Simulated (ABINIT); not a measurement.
# Quasiparticle gap of In2S3 (R-3c) in ABINIT

Aim: the G0W0 gap of In2S3 (R-3c) on PBEsol, step by step.

Method: PBEsol and many-body steps on it, plane waves, in ABINIT 10.8.3.

**1. Set-up**

It takes space group R-3c (No. 167, trigonal). Conventional cell: a = 6.561 Å, b = 6.561 Å, c = 17.570 Å, α = 90.00°, β = 90.00°, γ = 120.00°. In has 6 S at 2.51 to 2.75 Å nearest. Nearest to S lie 4 In at 2.51 to 2.75 Å. Farther neighbours and most contacts between anions are not listed.

The cell and positions come from the Crystallography Open Database and are kept as given unless a step says otherwise.

**2. Ground state**

This step: ABINIT 10.8.3; DFT, PBEsol, plane waves, norm-conserving pseudopotentials.

The ground-state density comes first.

The input, run.abi:

```
acell 3*1.0 Angstrom
rprim 
  3.280500000020 1.893997558088 5.856666666700
  -3.280500000020 1.893997558088 5.856666666700
  0.000000000000 -3.787995116177 5.856666666700
ntypat 2
znucl 49 16
natom 10
typat 1 1 1 1 2 2 2 2 2 2
xred 
  0.355000000000 0.355000000000 0.355000000000
  0.145000000000 0.145000000000 0.145000000000
  0.645000000000 0.645000000000 0.645000000000
  0.855000000000 0.855000000000 0.855000000000
  0.560000000000 0.940000000000 0.250000000000
  0.250000000000 0.560000000000 0.940000000000
  0.940000000000 0.250000000000 0.560000000000
  0.440000000000 0.060000000000 0.750000000000
  0.750000000000 0.440000000000 0.060000000000
  0.060000000000 0.750000000000 0.440000000000
pp_dirpath "pseudos"
pseudos "In.upf, S.upf"
ecut 33
ngkpt 4 4 4
nshiftk 1
shiftk 0 0 0
kptopt 1
chksymbreak 0
nband 69
occopt 1
tolvrs 1e-08
nstep 60
prtwf 0
optforces 0
optstress 0
indata_prefix "in"
outdata_prefix "out"
tmpdata_prefix "tmp"
```

Command:

```console
$ OMP_NUM_THREADS=1 mpirun -n 8 abinit run.abi > log
```

Numbers of over 12 decimals in the logs are rounded to 6 here.

What it wrote:

```text
.Version 10.8.3 of ABINIT. v10.8.2 released Aug 2026.

 Symmetries : space group R-3 c (#167); Bravais hR (rhombohedral)
================================================================================
 Values of the parameters that define the memory need of the present run
     intxc =       0    ionmov =       0      iscf =       7    lmnmax =       6
     lnmax =       6     mgfft =      72  mpssoang =       3    mqgrid =    3001
     natom =      10  nloc_mem =       1    nspden =       1   nspinor =       1
    nsppol =       1      nsym =      12    n1xccc =    2501    ntypat =       2
    occopt =       1   xclevel =       2
-    mband =          69        mffmem =           1         mkmem =           2
       mpw =       13354          nfft =      373248          nkpt =          13
================================================================================
  Rough estimation (10% accuracy) of disk space for files :
================================================================================

--------------------------------------------------------------------------------
------------- Echo of variables that govern the present computation ------------
--------------------------------------------------------------------------------
 -outvars: echo values of preprocessed input variables --------
            acell      1.8897261259E+00  1.8897261259E+00  1.8897261259E+00 Bohr

      chksymbreak           0
             ecut      3.30000000E+01 Hartree
-          fftalg         312

              ixc     -116133
              kpt      0.00000000E+00  0.00000000E+00  0.00000000E+00
                       2.50000000E-01  0.00000000E+00  0.00000000E+00
                       5.00000000E-01  0.00000000E+00  0.00000000E+00
                       2.50000000E-01  2.50000000E-01  0.00000000E+00
                       5.00000000E-01  2.50000000E-01  0.00000000E+00
                      -2.50000000E-01  2.50000000E-01  0.00000000E+00
                       5.00000000E-01  5.00000000E-01  0.00000000E+00
                       2.50000000E-01  2.50000000E-01  2.50000000E-01
                       5.00000000E-01  2.50000000E-01  2.50000000E-01
                      -2.50000000E-01  2.50000000E-01  2.50000000E-01
                       5.00000000E-01  5.00000000E-01  2.50000000E-01
[...]
kptrlatt        4    0    0      0    4    0      0    0    4
          kptrlen      4.95939724E+01
P           mkmem           2
            natom          10
            nband          69
            ngfft          72      72      72
             nkpt          13
            nstep          60
             nsym          12
           ntypat           2
              occ      2.000000  2.000000  2.000000  2.000000  2.000000  2.000000
                       2.000000  2.000000  2.000000  2.000000  2.000000  2.000000
                       2.000000  2.000000  2.000000  2.000000  2.000000  2.000000
                       2.000000  2.000000  2.000000  2.000000  2.000000  2.000000
                       2.000000  2.000000  2.000000  2.000000  2.000000  2.000000
                       2.000000  2.000000  2.000000  2.000000  2.000000  2.000000
                       2.000000  2.000000  2.000000  2.000000  2.000000  2.000000
                       2.000000  2.000000  2.000000  2.000000  2.000000  2.000000
                       2.000000  2.000000  2.000000  2.000000  2.000000  2.000000
                       2.000000  2.000000  2.000000  2.000000  2.000000  2.000000
                       0.000000  0.000000  0.000000  0.000000  0.000000  0.000000
[...]
optforces           0
        optstress           0
            prtwf           0
            rprim      3.2805000000E+00  1.8939975581E+00  5.8566666667E+00
[...]
spgroup         167

           tolvrs      1.00000000E-08

             xred      3.5500000000E-01  3.5500000000E-01  3.5500000000E-01
[...]
znucl       49.00000   16.00000

================================================================================

 chkinp: Checking input parameters for consistency.

================================================================================
== DATASET  1 ==================================================================
-   mpi_nproc: 8, omp_nthreads: 1 (-1 if OMP is not activated)
-    --> not optimal distribution: autoparal keyword recommended in input file <--

--- !DatasetInfo
iteration_state: {dtset: 1, }
dimensions: {natom: 10, nkpt: 13, mband: 69, nsppol: 1, nspinor: 1, nspden: 1, mpw: 13354, }
cutoff_energies: {ecut:  33.0, pawecutdg:  -1.0, }
electrons: {nelect:   1.20000000E+02, charge:   0.00000000E+00, occopt:   1.00000000E+00, tsmear:   1.00000000E-02, }

 Real(R)+Recip(G) space primitive vectors, cartesian coordinates (Bohr,Bohr^-1):
 R(1)=  6.1992466  3.5791367 11.0674960  G(1)=  0.0806550  0.0465662  0.0301182
 R(2)= -6.1992466  3.5791367 11.0674960  G(2)= -0.0806550  0.0465662  0.0301182
 R(3)=  0.0000000 -7.1582733 11.0674960  G(3)=  0.0000000 -0.0931323  0.0301182
 Unit cell volume ucvol=  1.4733903E+03 bohr^3
 Angles (23,13,12)=  5.61112126E+01  5.61112126E+01  5.61112126E+01 degrees

 getcut: wavevector=  0.0000  0.0000  0.0000  ngfft=  72  72  72
         ecut(hartree)=     33.000   => boxcut(ratio)=   2.11239

[...]
--- l  ekb(1:nproj) -->
[...]
pspatm: atomic psp has been read  and splines computed

   2.25077285E+04                                ecore*ucvol(ha*bohr**3)
--------------------------------------------------------------------------------

_setup2: Arith. and geom. avg. npw (full set) are   13339.234   13339.222

================================================================================

--- !BeginCycle
iteration_state: {dtset: 1, }
solver: {iscf: 7, nstep: 60, nline: 4, wfoptalg: 0, }
tolerances: {tolvrs: 1.00E-08, }

     iter   Etot(hartree)      deltaE(h)  residm     vres2
 ETOT  1  -860.46956127943    -8.605E+02 2.767E-01 1.668E+03
 ETOT  2  -863.34440926280    -2.875E+00 2.393E-02 6.948E+02
 ETOT  3  -863.43244133312    -8.803E-02 2.317E-03 9.206E+00
 ETOT  4  -863.43326984582    -8.285E-04 1.688E-03 2.420E+00
 ETOT  5  -863.43352193398    -2.521E-04 1.356E-03 1.166E-01
 ETOT  6  -863.43353409523    -1.216E-05 5.853E-04 1.677E-02
 ETOT  7  -863.43353504700    -9.518E-07 4.704E-04 6.022E-04
 ETOT  8  -863.43353506848    -2.147E-08 1.927E-04 4.605E-05
 ETOT  9  -863.43353507080    -2.324E-09 2.248E-04 2.423E-06
 ETOT 10  -863.43353507102    -2.181E-10 1.347E-04 1.792E-08
 ETOT 11  -863.43353507100     1.910E-11 1.422E-04 8.828E-10

 At SCF step   11       vres2   =  8.83E-10 < tolvrs=  1.00E-08 =>converged.

--- !ResultsGS
iteration_state: {dtset: 1, }
comment   : Summary of ground state results
lattice_vectors:
- [  6.1992466,   3.5791367,  11.0674960, ]
- [ -6.1992466,   3.5791367,  11.0674960, ]
- [  0.0000000,  -7.1582733,  11.0674960, ]
lattice_lengths: [  13.18068,   13.18068,   13.18068, ]
lattice_angles: [ 56.111,  56.111,  56.111, ] # degrees, (23, 13, 12)
lattice_volume:   1.4733903E+03
convergence: {deltae:  1.910E-11, res2:  8.828E-10, residm:  1.422E-04, diffor:  0.000E+00, }
etotal    :  -8.63433535E+02
entropy   :   0.00000000E+00
fermie    :   1.74541601E-01
cartesian_stress_tensor: null
pressure_GPa: null
xred      :
- [  3.5500E-01,   3.5500E-01,   3.5500E-01, In]
- [  1.4500E-01,   1.4500E-01,   1.4500E-01, In]
- [  6.4500E-01,   6.4500E-01,   6.4500E-01, In]
- [  8.5500E-01,   8.5500E-01,   8.5500E-01, In]
- [  5.6000E-01,   9.4000E-01,   2.5000E-01,  S]
- [  2.5000E-01,   5.6000E-01,   9.4000E-01,  S]
- [  9.4000E-01,   2.5000E-01,   5.6000E-01,  S]
- [  4.4000E-01,   6.0000E-02,   7.5000E-01,  S]
- [  7.5000E-01,   4.4000E-01,   6.0000E-02,  S]
- [  6.0000E-02,   7.5000E-01,   4.4000E-01,  S]
cartesian_forces: null
force_length_stats: {min: null, max: null, mean: null, }

 Integrated electronic density in atomic spheres:
 ------------------------------------------------
 Atom  Sphere_radius  Integrated_density
[...]
================================================================================

 ----iterations are completed or convergence reached----

 Mean square residual over all n,k,spin=   41.398E-08; max=  14.220E-05
 reduced coordinates (array xred) for   10 atoms
[...]
0.250000000000      0.560000000000      0.940000000000
       0.940000000000      0.250000000000      0.560000000000
       0.440000000000      0.060000000000      0.750000000000
       0.750000000000      0.440000000000      0.060000000000
       0.060000000000      0.750000000000      0.440000000000
 rms dE/dt=  0.0000E+00; max dE/dt=  0.0000E+00; dE/dt below (all hartree)
    1       0.000000000000      0.000000000000      0.000000000000
    2       0.000000000000      0.000000000000      0.000000000000
    3       0.000000000000      0.000000000000      0.000000000000
    4       0.000000000000      0.000000000000      0.000000000000
    5       0.000000000000      0.000000000000      0.000000000000
    6       0.000000000000      0.000000000000      0.000000000000
    7       0.000000000000      0.000000000000      0.000000000000
    8       0.000000000000      0.000000000000      0.000000000000
    9       0.000000000000      0.000000000000      0.000000000000
   10       0.000000000000      0.000000000000      0.000000000000

 cartesian coordinates (angstrom) at end:
[...]
6     -1.016955    -2.026577    10.249167
    7      2.263545     0.132580    10.249167
    8      1.246590    -1.893998     7.320833
    9      1.016955     2.026577     7.320833
   10     -2.263545    -0.132580     7.320833
 length scales=  1.889726125908  1.889726125908  1.889726125908 bohr
              =  1.000000000000  1.000000000000  1.000000000000 angstroms
 prteigrs : about to open file out_EIG
 Fermi (or HOMO) energy (hartree) =   0.17454   Average Vxc (hartree)=  -0.37989
 Eigenvalues (hartree) for nkpt=  13  k points:
 kpt#   1, nband= 69, wtk=  0.01563, kpt=  0.0000  0.0000  0.0000 (reduced coord)
  -4.03236   -4.03234   -4.03233   -4.03233   -2.50820   -2.50820   -2.50819   -2.50818
  -2.50776   -2.50776   -2.50776   -2.50776   -2.50775   -2.50775   -2.50775   -2.50775
  -0.34647   -0.34647   -0.33800   -0.33800   -0.33155   -0.33155   -0.33029   -0.33029
  -0.32980   -0.32891   -0.32586   -0.32586   -0.32575   -0.32564   -0.32564   -0.32538
  -0.32538   -0.32414   -0.32414   -0.32371   -0.30938   -0.24711   -0.23567   -0.23567
  -0.21174   -0.21174   -0.06773   -0.04840    0.00204    0.01375    0.01375    0.04345
   0.06267    0.06267    0.06772    0.13388    0.13388    0.15636    0.15636    0.16239
   0.16239    0.16292    0.16660    0.16660    0.19223    0.25720    0.28985    0.35348
   0.35348    0.36680    0.36922    0.36922    0.37606
 prteigrs : prtvol=0 or 1, do not print more k-points.

--- !EnergyTerms
iteration_state     : {dtset: 1, }
comment             : Components of total free energy in Hartree
kinetic             :  2.94074530070321E+02
hartree             :  2.99041327159641E+02
xc                  : -1.30547562353665E+02
Ewald energy        : -4.54855236043673E+02
psp_core            :  1.52761478169782E+01
local_psp           : -8.27615772574954E+02
non_local_psp       : -5.88069691456483E+01
total_energy        : -8.63433535070999E+02
total_energy_eV     : -2.34952234205497E+04
band_energy         : -1.05579712253990E+02

== END DATASET(S) ==============================================================
================================================================================

 -outvars: echo values of variables after computation  --------
           etotal     -8.6343353507E+02
            nband          69
             nkpt          13
          spgroup         167
 [... the other variables as echoed above ...]

 Calculation completed.
```

Elapsed: 2.7 min, on 8 MPI ranks of Intel Xeon at 2.60GHz (Ice Lake), shared host; peak memory 1.6 GiB; 21 min of CPU time.

Numbers from this step:

* total energy: -23495.2234 eV
* gap: 0.4814 eV
* k of the valence top: 0.25, 0, 0
* k of the conduction bottom: 0, 0, 0
* least direct gap: 0.6974 eV

The gap is indirect, with the least direct gap 0.22 eV higher.

(Continued in part 2 of 3.)

[Paths, hosts, dates, memory and timing lines, banners, echoed tables and standing remarks are left out of the program output.]

[Logs are printed without paths, hosts, clocks, repeated set-up lines and the standing remarks that a program may print on its own settings, such as how far it seeks lower states.]

[Runs of the session that timed out or met a known fault of the program may be left out.]

[Hosts, paths, dates, database ids (printed as entryN), source tags and the programs' standing remarks are cut or masked in the printed files.]

[G0W0 gaps are taken among the corrected bands and points alone; a level outside them can change the order at an edge.]

[Where the unnamed code stands beside ABINIT at settings called matched, ABINIT's density can come from a denser mesh and the files from another edition; pairs whose starting gaps differed by over 0.03 eV were left out, so agreement reads better than it is.]
